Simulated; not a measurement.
# ZnCu2GeS4: unfolded bands, part 2 of 2

Aim: the bands of ZnCu2GeS4 unfolded onto the small cell's zone, to see what the superstructure does to them.

DFT, LDA, plane-wave PAW, default files, scalar-relativistic (the session's first sound run).

So far: The starting structure; Effective bands.

## Step 2: Effective bands (continued)

Maxima picked by a test of local sharpness, so broad peaks and shoulders can be missing; peaks within 0.45 eV of a curve's cut are left out. Valence peaks, by row:

| photon energy (eV) | binding energy (eV) | height (% of the maximum within 13 eV) | main shell | its share (%) |
| --- | --- | --- | --- | --- |
| 21.2 | 8.817 | 9.458 | S 3p | 70.29 |
| 21.2 | 7.317 | 39.99 | Zn 3d | 73.26 |
| 21.2 | 3.767 | 82.54 | S 3p | 68.21 |
| 21.2 | 2.067 | 100 | Cu 3d | 86.84 |
| 60 | 25.77 | 12.66 | Ge 3d | 99.45 |
| 60 | 13.47 | 5.882 | S 3s | 76.49 |
| 60 | 7.367 | 63.84 | Zn 3d | 96.21 |
| 60 | 3.717 | 37.94 | Cu 3d | 70.58 |
| 60 | 2.117 | 100 | Cu 3d | 97.44 |
| 1487 | 25.77 | 64.6 | Ge 3d | 99.7 |
| 1487 | 13.47 | 32.05 | S 3s | 86.19 |
| 1487 | 7.367 | 93.6 | Zn 3d | 93.82 |
| 1487 | 3.717 | 45.7 | Cu 3d | 56.23 |
| 1487 | 2.117 | 100 | Cu 3d | 93.5 |
| 2150 | 25.77 | 65.71 | Ge 3d | 99.58 |
| 2150 | 13.47 | 50.89 | S 3s | 87.92 |
| 2150 | 8.867 | 21.65 | Ge 4s | 32.65 |
| 2150 | 7.367 | 94.74 | Zn 3d | 91.64 |
| 2150 | 3.717 | 48.75 | Cu 3d | 51.43 |
| 2150 | 2.117 | 100 | Cu 3d | 91.23 |
| 8048 | 25.77 | 31.39 | Ge 3d | 97.84 |
| 8048 | 13.47 | 144.4 | S 3s | 89.2 |
| 8048 | 8.917 | 56.08 | Ge 4s | 61.94 |
| 8048 | 7.317 | 55.16 | Zn 3d | 67.58 |
| 8048 | 6.017 | 38.53 | Zn 4s | 24 |
| 8048 | 4.767 | 38.21 | S 3p | 28.38 |
| 8048 | 3.817 | 36.45 | S 3p | 39.61 |
| 8048 | 2.067 | 55.81 | Cu 3d | 66.85 |

The intensity has structure finer than the step of the table below, so its rows give means over 2 eV, whole bins alone (the curve runs from -27.2 to 1.46 eV). Peaks (eV: height): Ge K-beta valence -13.4: 49.7, -5.2: 100.0; Ge K-beta valence, E along x -13.4: 48.6, -5.3: 104; Ge K-beta valence, E along y -13.4: 50.6, -5.1: 97.4; Ge K-beta valence, E along z -13.4: 49.8, -5.3: 99.2; Ge L3-N1 -14.6: 53.2, -8.9: 99.9.

Shapes are the site's partial DOS without matrix elements, which overweights lines from ligand s bands. Intensity against emission energy less the core level's binding energy, zero at the valence-band maximum; means over each step; 7 of 12 lines; values in % of the unpolarised maximum:

| emission energy less the core level's binding energy (eV) | Ge K-beta valence | Ge K-beta valence, E along x | Ge K-beta valence, E along y | Ge K-beta valence, E along z | Ge L3-N1 | Zn L-alpha | Cu L-alpha |
| --- | --- | --- | --- | --- | --- | --- | --- |
| -26 | 1.21 | 1.19 | 1.22 | 1.22 | 0.650 | 0.127 | 0.0604 |
| -24 | 1.60 | 1.58 | 1.61 | 1.61 | 0.914 | 0.160 | 0.0728 |
| -22 | 2.25 | 2.21 | 2.28 | 2.27 | 1.39 | 0.207 | 0.0899 |
| -20 | 3.50 | 3.42 | 3.55 | 3.53 | 2.44 | 0.280 | 0.115 |
| -18 | 6.39 | 6.22 | 6.50 | 6.46 | 5.65 | 0.403 | 0.157 |
| -16 | 15.8 | 15.2 | 16.1 | 16.0 | 24.2 | 0.661 | 0.264 |
| -14 | 41.8 | 40.6 | 42.7 | 42.0 | 39.0 | 1.35 | 0.631 |
| -12 | 30.9 | 30.6 | 31.3 | 30.8 | 15.0 | 2.24 | 0.559 |
| -10 | 18.4 | 17.9 | 18.6 | 18.8 | 47.1 | 7.04 | 0.748 |
| -8 | 34.5 | 32.4 | 35.2 | 35.7 | 54.8 | 56.2 | 1.57 |
| -6 | 84.6 | 86.4 | 82.2 | 85.1 | 12.5 | 29.2 | 5.85 |
| -4 | 71.7 | 73.1 | 72.8 | 69.2 | 7.90 | 7.16 | 26.7 |
| -2 | 39.9 | 43.2 | 36.7 | 40.0 | 12.3 | 2.67 | 72.0 |
| 0 | 19.5 | 22.5 | 16.6 | 19.5 | 3.94 | 1.13 | 20.1 |

Window up to 4.6 eV. Shell moments, by row:

| element | shell | occupied states an atom | centre of occupied part (eV) | rms width of occupied part (eV) | centre up to the window's top (eV) | rms width up to the window's top (eV) |
| --- | --- | --- | --- | --- | --- | --- |
| Ge | 4s | 1.301 | -10.34 | 3.715 | -6.591 | 6.344 |
| Ge | 4p | 2.202 | -7.188 | 4.194 | -1.697 | 5.949 |
| Ge | 3d | 9.998 | -25.72 | 0.7008 | -25.72 | 0.7679 |
| Zn | 4s | 0.7758 | -7.449 | 3.831 | -1.777 | 5.962 |
| Zn | 3d | 9.97 | -7.194 | 1.049 | -7.179 | 1.115 |
| Cu | 4s | 0.621 | -7.978 | 4.279 | -3.634 | 6.54 |
| Cu | 4p* | 0.2496 | -2.82 | 2.069 | 2.395 | 2.754 |
| Cu | 3d | 9.795 | -2.337 | 1.461 | -2.275 | 1.552 |
| S | 3s | 1.751 | -12.56 | 3.158 | -11.14 | 5.383 |
| S | 3p | 4.788 | -4.171 | 2.176 | -3.31 | 3.082 |
| Zn | 4p* | 0.2407 | -2.734 | 1.919 | 2.445 | 2.675 |

The broadened DOS, unweighted empty DOS by E, zero at the valence-band maximum; read off at these points:

E (eV), broadened DOS, unweighted empty DOS (states/eV/cell) and a bar:
```
    -0.94        0.0 
    -0.74        0.0 
    -0.44        0.0 
    -0.24        0.0 
    -0.04        0.0 
     0.26        0.0 
     0.46        0.0 
     0.66        0.3 #
     0.96        2.1 ######
     1.16        4.3 #############
     1.36        5.5 #################
     1.66        3.4 ##########
     1.86        1.6 #####
     2.06        1.7 #####
     2.36        4.4 #############
     2.56        6.9 #####################
     2.76        9.1 ###########################
     2.96       10.0 ##############################
     3.06       10.0 ##############################
     3.26        9.1 ###########################
     3.46        7.6 #######################
     3.76        6.0 ##################
     3.96        6.7 ####################
```

The spectra weight each projected shell by its atomic cross section (Dirac–Hartree–Slater) and angular factor, for unpolarised light with the analyser at 54.7° from the beam. Broadening, on top of any smearing of the DOS itself: a Gaussian of 0.45 eV and a Lorentzian of 0.05 eV plus 0.08 times the binding energy (full widths), Fermi edge at 300 K. Curves are cut 10 eV under the photon energy, above any shell that the free atom's threshold puts out of reach, or at the lower edge of the window: 11.2 eV at 21.2 eV, 27.3 eV at 60 eV, 27.3 eV at 1486.7 eV, 27.3 eV at 2150 eV and 27.3 eV at 8047.8 eV. A star in tables and legends marks shells that hold the states left over by the projection (1.0 % of the filled ones), a stand-in for orbitals that the files don't project on. Dipole terms alone, which is rough above 3 keV; no background, satellites or final-state effects.

How the area divides among the shells (%):

| shell | 21.2 eV | 60 eV | 1486.7 eV | 2150 eV | 8047.8 eV |
| --- | --- | --- | --- | --- | --- |
| Ge 4s | 0.0 | 0.3 | 1.6 | 2.7 | 11.8 |
| Ge 4p | 2.8 | 0.1 | 1.4 | 1.9 | 3.2 |
| Ge 3d | 0.0 | 11.0 | 30.3 | 27.6 | 11.6 |
| Zn 4s | 0.0 | 0.1 | 0.5 | 0.9 | 3.6 |
| Zn 3d | 9.4 | 24.2 | 18.7 | 16.6 | 6.4 |
| Cu 4s | 0.1 | 0.1 | 0.6 | 1.0 | 4.0 |
| Cu 3d | 37.7 | 51.6 | 26.8 | 23.4 | 8.6 |
| S 3s | 0.0 | 3.5 | 11.7 | 17.0 | 43.7 |
| S 3p | 49.8 | 9.1 | 8.4 | 8.8 | 6.8 |

States with weight above 0.08 nearest the zero at A of the zone, within the window kept, -9.1 to 4.9 eV (levels that the program groups as degenerate share a row):

| E (eV) | weight, total |
| --- | --- |
| -2.30 | 0.41 |
| -2.08 | 0.62 |
| -2.00 | 0.70 |
| -1.81 | 0.08 |
| -1.71 | 0.14 |
| -1.44 | 0.79 |
| -0.56 | 1.35 |
| -0.37 | 1.30 |
| 0.94 | 0.79 |
| 2.29 | 0.26 |

At this lattice the functional leaves a pressure of -3.7 GPa, which narrows the bands against the functional's own equilibrium.

## Step 3: With spin–orbit coupling

This step: DFT, LDA, plane-wave PAW, default files, with spin-orbit coupling.

Spin–orbit coupling splits and shifts levels of heavy atoms, so the bands are solved again with spinors.

The input, input.yaml:

```yaml
crystal:
  lattice:
    - [7.4029556, 0.0, 0.0]
    - [0.0, 6.4698406, 0.0]
    - [0.0, 0.0, 6.1520829]
  atoms:
    - { symbol: Ge, position: [0.0, 0.16939163, 0.000319] }
    - { symbol: Ge, position: [0.5, 0.83060837, 0.500319] }
    - { symbol: Zn, position: [0.0, 0.84324272, 0.49938771] }
    - { symbol: Zn, position: [0.5, 0.15675728, 0.99938771] }
    - { symbol: Cu, position: [0.24636144, 0.67245439, 0.00603672] }
    - { symbol: Cu, position: [0.75363856, 0.67245439, 0.00603672] }
    - { symbol: Cu, position: [0.25363856, 0.32754561, 0.50603672] }
    - { symbol: Cu, position: [0.74636144, 0.32754561, 0.50603672] }
    - { symbol: S, position: [0.25495252, 0.66074831, 0.37585625] }
    - { symbol: S, position: [0.74504748, 0.66074831, 0.37585625] }
    - { symbol: S, position: [0.24504748, 0.33925169, 0.87585625] }
    - { symbol: S, position: [0.75495252, 0.33925169, 0.87585625] }
    - { symbol: S, position: [0.0, 0.84263022, 0.878945] }
    - { symbol: S, position: [0.5, 0.15736978, 0.378945] }
    - { symbol: S, position: [0.0, 0.17822431, 0.36656234] }
    - { symbol: S, position: [0.5, 0.82177569, 0.86656234] }
kpoints:
  mp_grid: { grid: [4, 4, 4] }
scf:
  occupations: { method: fermi_dirac, width: 0.02 }
  n_extra_bands: 32
hamiltonian:
  xc: lda
  pseudopotentials: { kind: paw_fr }
output:
  forces: true
  stress: true
  eigenstates:
    kpoints:
      - [0.0, 0.0, 0.0]
      - [0.08304783, -0.04190408, 0.0]
      - [0.16609567, -0.08380817, 0.0]
      - [0.2491435, -0.12571225, 0.0]
      - [0.33219133, -0.16761633, 0.0]
      - [0.41523917, -0.20952042, 0.0]
      # [... 48 more points ...]
      - [-0.280251, 0.07811017, -0.5]
      - [-0.335616, -0.005698, -0.5]
    e_range: [-12.0, 8.0]
    unfold: { supercell_matrix: [[2, 0, 0], [-1, -2, 0], [0, 0, -1]] }
magnetization:
  noncollinear: true
  spin_orbit: true
```

Command:

```bash
> dft run input.yaml --threads 4 --pin off --max-ram 10240MiB --backend cpu --events-out ev --progress --plain --runs-dir out
```

Numbers of over 12 decimals in the logs are rounded to 6 here.

What it wrote:

```text
[...]
non-collinear run that drives no moment, with spin-orbit: no starting moment large enough to seed its density (crystal.atoms[].spin), no starting occupations that ask for one, no magnetisation constraint and no magnetic field, so the semilocal B_xc is pinned to zero
Crystal: 16 atoms, lattice volume = 294.660 Å³
Basis set: ecut = 420 eV, 5737 PW (Γ)
Bands: 208, of which v1, the nominal top of the filled ones, is band 176 counted from 1 (175 counted from 0)
Symmetry: 4 space group operations + 4 with time reversal
[...]
k-points: 27 of 64 (time reversal used)
Projection manifold: j_resolved (fully-relativistic pseudo-atomic orbitals)
[...]
SCF iter   1: F=—  HF=-48113.409708 eV  |F-HF|=—  |Δ(HF+E_count)|=         —  Δρ=4.52e-2  dr2=3.92e0  dr2_m=0.00e0 (ungated)  ethr=3.10e-3  |M|=0.00e0 ∫|m|=0.00e0 μB  |m|>n=0.0e0 m-floor=0.0e0 τ_xc=0.0e0  β_m=0.30  ⟨swp⟩=6.2  Hψ=24856  notcnv=0  defer=371
[...]
spin=Noncollinear: Resta preconditioning applied to the charge; magnetization (m_x, m_y, m_z) channels mix plain (no charge-response kernel on spin).
SCF iter   2: F=—  HF=-48112.876114 eV  |F-HF|=—  |Δ(HF+E_count)|=   5.34e-1  Δρ=2.49e-2  dr2=1.55e0  dr2_m=0.00e0 (ungated)  ethr=2.23e-3  |M|=0.00e0 ∫|m|=0.00e0 μB  |m|>n=0.0e0 m-floor=0.0e0 τ_xc=0.0e0  β_m=0.43  ⟨swp⟩=2.0  Hψ=7655  notcnv=0  defer=754
[...]
SCF iter  11: F=-48112.450597 eV  HF=-48112.450597 eV  |F-HF|=4.28e-9  |Δ(HF+E_count)|=   1.13e-7  Δρ=2.88e-6  dr2=2.60e-8  dr2_m=0.00e0 (ungated)  ethr=5.68e-11  |M|=0.00e0 ∫|m|=0.00e0 μB  |m|>n=0.0e0 m-floor=0.0e0 τ_xc=0.0e0  ⟨swp⟩=11.8  Hψ=26504  notcnv=0
SCF 1 converged in 11 iterations: F = -48112.450597 eV  dr2 = 2.60e-8
[...]
NSCF: frozen V_eff on 56 k-points
SCF converged after 11 iterations
Magnetization: |M| = 0.0000 μB,  M = (+0.0000, +0.0000, +0.0000) μB
Absolute magnetization: 0.0000 μB (∫|m|)
  site 0: m = (+0.0000, +0.0000, +0.0000) μB, |m| = 0.0000 μB  (R = 0.92 Å)
  site 1: m = (+0.0000, +0.0000, +0.0000) μB, |m| = 0.0000 μB  (R = 0.92 Å)
  site 2: m = (+0.0000, +0.0000, +0.0000) μB, |m| = 0.0000 μB  (R = 0.96 Å)
  site 3: m = (+0.0000, +0.0000, +0.0000) μB, |m| = 0.0000 μB  (R = 0.96 Å)
  site 4: m = (+0.0000, +0.0000, +0.0000) μB, |m| = 0.0000 μB  (R = 0.94 Å)
  site 5: m = (+0.0000, +0.0000, +0.0000) μB, |m| = 0.0000 μB  (R = 0.94 Å)
  site 6: m = (+0.0000, +0.0000, +0.0000) μB, |m| = 0.0000 μB  (R = 0.94 Å)
  site 7: m = (+0.0000, +0.0000, +0.0000) μB, |m| = 0.0000 μB  (R = 0.94 Å)
  site 8: m = (+0.0000, +0.0000, +0.0000) μB, |m| = 0.0000 μB  (R = 0.93 Å)
  site 9: m = (+0.0000, +0.0000, +0.0000) μB, |m| = 0.0000 μB  (R = 0.93 Å)
  site 10: m = (+0.0000, +0.0000, +0.0000) μB, |m| = 0.0000 μB  (R = 0.93 Å)
  site 11: m = (+0.0000, +0.0000, +0.0000) μB, |m| = 0.0000 μB  (R = 0.93 Å)
  site 12: m = (+0.0000, +0.0000, +0.0000) μB, |m| = 0.0000 μB  (R = 0.92 Å)
  site 13: m = (+0.0000, +0.0000, +0.0000) μB, |m| = 0.0000 μB  (R = 0.92 Å)
  site 14: m = (+0.0000, +0.0000, +0.0000) μB, |m| = 0.0000 μB  (R = 0.93 Å)
  site 15: m = (+0.0000, +0.0000, +0.0000) μB, |m| = 0.0000 μB  (R = 0.93 Å)
Free energy (F): -48112.450597 eV
[...]
Internal energy: -48112.450597 eV  (E = F + TS)
E sigma→0 (E₀):  -48112.450597 eV
Entropy (-TS):   -0.000000 eV (-0.000 meV/atom)
Fermi energy:    8.347045 eV
[...]
--- Forces (eV/Å), atoms counted from 1 ---
  atom   1  Ge     0.00000000    -0.03458935     0.00505465
  atom   2  Ge     0.00000000     0.03458935     0.00505465
  atom   3  Zn     0.00000000     0.02267690    -0.00552034
  atom   4  Zn     0.00000000    -0.02267690    -0.00552034
  atom   5  Cu     0.07110666    -0.03328242     0.00720908
  atom   6  Cu    -0.07110666    -0.03328242     0.00720908
  atom   7  Cu    -0.07110666     0.03328242     0.00720908
  atom   8  Cu     0.07110666     0.03328242     0.00720908
  atom   9  S     -0.10497081    -0.18491750    -0.12395450
  atom  10  S      0.10497081    -0.18491750    -0.12395450
  atom  11  S      0.10497081     0.18491750    -0.12395450
  atom  12  S     -0.10497081     0.18491750    -0.12395450
  atom  13  S     -0.00000000    -0.25662430     0.02296662
  atom  14  S     -0.00000000     0.25662430     0.02296662
  atom  15  S      0.00000000     0.08697193     0.21098374
  atom  16  S      0.00000000    -0.08697193     0.21098374
  max |Σ_I F_I| component: 1.23e-5 eV/Å
--- Stress (GPa, compression-positive) ---
       -3.566552       0.000000       0.000000
        0.000000      -3.671979       0.000000
        0.000000       0.000000      -3.800465
  P = ⅓ Tr σ = -3.6797 GPa (-36.797 kbar)
--- Band table (eV; the first three rows and the last of 27) ---
  k-point 0: bands = [... 172 lower, 7.9201, 7.9201, 8.1162, 8.1162, 8.5775, 8.5775, 9.1354, 9.1354, ... 28 higher]
  k-point 1: bands = [... 172 lower, 7.7589, 7.7589, 7.9814, 7.9814, 8.9881, 8.9881, 9.1807, 9.1807, ... 28 higher]
  k-point 2: bands = [... 172 lower, 7.7476, 7.7476, 7.7476, 7.7476, 9.0528, 9.0528, 9.0528, 9.0528, ... 28 higher]
  k-point 26: bands = [... 172 lower, 7.1222, 7.1222, 7.1453, 7.1453, 9.7342, 9.7342, 9.7411, 9.7411, ... 28 higher]
```

Run time: 14 min. Hardware: 4 threads of Arm Neoverse V2, shared host; peak memory 5.4 GiB.

This step gave:

```yaml
free_energy: -48112.4506 eV
fermi_energy: 8.347 eV
pressure: -3.680 GPa
gap_on_the_k_mesh: 0.4612 eV
```

A(k,E), total over k along the path and E. Zero: valence-band maximum.

Values in eV⁻¹, 12 rows by 16 columns, each cell a mean:
```
2.2 2.2 2.1 2.3 1.7 1.1 2.2 2.2 2.1 2.4 2.2 2.4 1.8 1.5 1.6 1.4
1.7 1.7 1.7 2.1 1.7 1.6 1.3 1.6 1.7 1.8 1.7 1.8 2.2 2.4 2.5 1.8
1.2 1.1 0.9 0.7 0.5 0.5 0.6 0.8 1.2 1.1 1.2 1.1 0.9 1.0 0.9 0.6
4.0 1.8 0.7 0.7 0.3 0.4 0.6 1.5 3.4 3.9 3.1 1.8 0.3 0.3 0.3 0.2
2.9 3.9 4.3 4.0 4.0 3.8 3.8 3.6 3.0 2.9 3.0 4.0 5.1 4.7 4.5 4.4
3.2 2.8 3.2 3.4 3.0 2.7 2.9 3.2 3.3 3.4 3.6 3.4 3.1 3.4 3.5 3.4
4.3 4.5 3.5 3.6 3.7 4.1 4.0 4.2 4.3 4.1 3.6 4.0 4.2 4.4 4.5 3.4
0.7 1.6 3.0 2.6 3.4 3.6 3.4 2.1 0.9 0.8 1.7 2.0 2.3 1.8 1.5 3.1
3.1 3.0 2.7 3.0 2.9 2.8 2.6 2.8 3.1 3.2 2.6 2.5 2.5 3.0 3.3 3.0
1.8 1.7 1.6 1.7 1.6 1.6 1.7 1.7 1.8 1.7 1.6 1.5 1.5 1.6 1.6 1.5
0.4 0.4 0.6 0.6 0.5 0.5 0.4 0.4 0.4 0.4 0.4 0.5 0.4 0.7 0.9 0.9
0.0 0.0 0.0 0.0 0.0 0.0 0.0 0.0 0.0 0.0 0.0 0.0 0.0 0.0 0.0 0.0
```
Columns: k along the path (Å⁻¹) from 0 to 4.72 (not evenly spaced); rows upwards: E (eV) from -11.5 to 4.73.

Peaks of A(k,E) at the labelled points: for each region the eleven nearest the zero at most, each over 6 % of that point's highest, and the highest may be left out; weight and spread sum the levels within three half widths or 0.3 eV, so near peaks share levels. Peaks of the spectral function, the first 40 of 66 rows:

| point | weight on | E (eV) | A (1/eV) | weight near the peak | rms spread of levels (eV) |
| --- | --- | --- | --- | --- | --- |
| Γ | total | -2.43 | 4.603 | 2.837 | 0.12 |
| Γ | total | -2.19 | 6.743 | 3.064 | 0.14 |
| Γ | total | -1.79 | 4.821 | 1.317 | 0.064 |
| Γ | total | -1.47 | 3.32 | 0.856 | 0.115 |
| Γ | total | -0.97 | 5.668 | 1.395 | 0.051 |
| Γ | total | -0.23 | 13.39 | 5.366 | 0.115 |
| Γ | total | -0.01 | 7.782 | 4.41 | 0.102 |
| Γ | total | 0.45 | 5.602 | 1.295 | 0 |
| Γ | total | 1.01 | 4.263 | 1.015 | 0 |
| Γ | total | 2.41 | 1.93 | 0.413 | 0 |
| Γ | total | 2.71 | 2.472 | 0.871 | 0.086 |
| M | total | -2.51 | 4.581 | 1.999 | 0.12 |
| M | total | -2.15 | 7.752 | 4.664 | 0.149 |
| M | total | -2.05 | 7.997 | 5.098 | 0.164 |
| M | total | -1.93 | 8.066 | 4.1 | 0.127 |
| M | total | -1.61 | 5.98 | 3.118 | 0.172 |
| M | total | -1.49 | 5.374 | 2.979 | 0.137 |
| M | total | -1.31 | 5.731 | 2.219 | 0.112 |
| M | total | -0.57 | 3.989 | 0.987 | 0.025 |
| M | total | -0.21 | 0.81 | 0.189 | 0.133 |
| M | total | 1.21 | 3.453 | 0.879 | 0.016 |
| M | total | 2.23 | 3.765 | 0.956 | 0.021 |
| K | total | -2.15 | 8.308 | 4.655 | 0.144 |
| K | total | -1.99 | 8.62 | 4.917 | 0.161 |
| K | total | -1.59 | 5.836 | 3.104 | 0.148 |
| K | total | -1.45 | 5.365 | 2.488 | 0.13 |
| K | total | -0.83 | 3.713 | 1.236 | 0.061 |
| K | total | -0.39 | 0.593 | 0.081 | 0.023 |
| K | total | 1.37 | 1.048 | 0.527 | 0.113 |
| K | total | 1.59 | 1.441 | 0.527 | 0.113 |
| K | total | 2.53 | 6.046 | 1.504 | 0.004 |
| K | total | 3.13 | 2.13 | 0.804 | 0.14 |
| K | total | 3.43 | 1.261 | 0.697 | 0.169 |
| A | total | -3.23 | 5.565 | 2.366 | 0.073 |
| A | total | -3.09 | 7.108 | 2.366 | 0.073 |
| A | total | -2.31 | 4.356 | 2.198 | 0.1 |
| A | total | -2.03 | 8.239 | 3.764 | 0.136 |
| A | total | -1.43 | 6.848 | 1.85 | 0.093 |
| A | total | -0.55 | 12.4 | 5.282 | 0.095 |
| A | total | -0.37 | 12.05 | 5.282 | 0.095 |

Edge weights, by row:

| state (among the solved points) | E (eV) | k1 | k2 | k3 | weight |
| --- | --- | --- | --- | --- | --- |
| valence top | 0 | 0 | 0 | 0 | 0.726 |
| valence top | 0 | 0 | 0.5 | 0 | 0.231 |
| valence top | 0 | 0.5 | 0.75 | 0 | 0.021 |
| valence top | 0 | 0.5 | 0.25 | 0 | 0.021 |
| conduction bottom | 0.461 | 0 | 0 | 0 | 0.648 |
| conduction bottom | 0.461 | 0 | 0.5 | 0 | 0.219 |
| conduction bottom | 0.461 | 0.5 | 0.25 | 0 | 0.067 |
| conduction bottom | 0.461 | 0.5 | 0.75 | 0 | 0.067 |

Levels are drawn here with a half width of 0.08 eV, so heights of A(k,E) don't compare between steps with other widths.

The two runs compared:

| quantity | this run | base run | difference |
| --- | --- | --- | --- |
| gap on the k-mesh (eV) | 0.46121 | 0.46272 | -0.00150 |

At this level the gap is 0.46 eV on the k-mesh of the self-consistent run, which can miss the band edges. The largest force, 0.26 eV/Å, shows that the atoms would still move at this level, mesh and basis. At -3.7 GPa the cell is away from the equilibrium volume of this level: left free, it would shrink.

## Step 4: Outcome

```json
{"least gap of the main run, on its meshes and path": "0.46 eV", "valence top among the solved points": "0.00 eV, weight 0.73 at (0.00, 0.00, 0.00) of the small cell's zone", "conduction bottom among the solved points": "0.46 eV, weight 0.65 at (0.00, 0.00, 0.00) of the small cell's zone", "weight of the stored levels near the edges (6 eV each way at most) held by levels of under half a state": "59 %, in 19.9 levels a point", "strongest listed peak within 13 eV of the zero, at 1486.7 eV": "2.1 eV binding, mostly Cu 3d", "strongest listed peak within 13 eV of the zero, at 21.2 eV": "2.1 eV binding, mostly Cu 3d", "Zn 3d centre of the filled part": "-7.19 eV (10.0 states an atom)"}
```

What this shows: In ZnCu2GeS4, 11 % of the unfolded weight of the stored levels near the edges (6 eV each way at most) lies in levels of weight 0.8 or more, which follow one band of the small cell, and 59 % in levels under 0.5 (counting the strongest levels, 40 or so a point); close or degenerate levels can share a band's weight without a visible splitting, and the cell has a gap of 0.46 eV. At 21.2 eV the valence spectrum has its highest listed peaks within 10.8 eV at 2.1 eV (Cu 3d), 3.8 eV (S 3p) and 7.3 eV (Zn 3d). At 1486.7 eV the valence spectrum has its highest listed peaks within 13 eV at 2.1 eV (Cu 3d), 3.7 eV (Cu 3d) and 7.4 eV (Zn 3d). The shell named is the one with most of the intensity, cross sections included, not always the one with most states there. In the main run, from 1486.7 eV towards hard X-rays the S 3s share grows by 32 points, as its cross section falls more slowly with photon energy than those of the shells it gains on. With spin-orbit coupling on, the gap stays within 0.02 eV. The structure comes from a computed Materials Project entry, not from a measurement. Semilocal functionals put filled localised shells such as Ge 3d too near the top of the filled states. Semilocal Kohn–Sham gaps are too small. The small cell is a construct: the lattice that results if the sites told apart by the superstructure are taken as alike. No such crystal need exist. Point labels of the unfolded spectra are those of the small cell's ideal zone; band tables of other cells use their own zones, and a strained cell shifts the points a little. In an ordered cell, fractional weights come from the new period, which folds the small cell's bands onto each other and mixes them.

[Logs are printed without paths, hosts, clocks, repeated set-up lines and the standing remarks that a program may print on its own settings, such as how far it seeks lower states.]

[Hosts, paths, dates, database ids (printed as entryN), source tags and the programs' standing remarks are cut or masked in the printed files.]

[Maps of the electrostatic potential energy from the program leave out the sawtooth potential of an applied field or a dipole correction, so their vacuum need not be flat; work functions include it.]
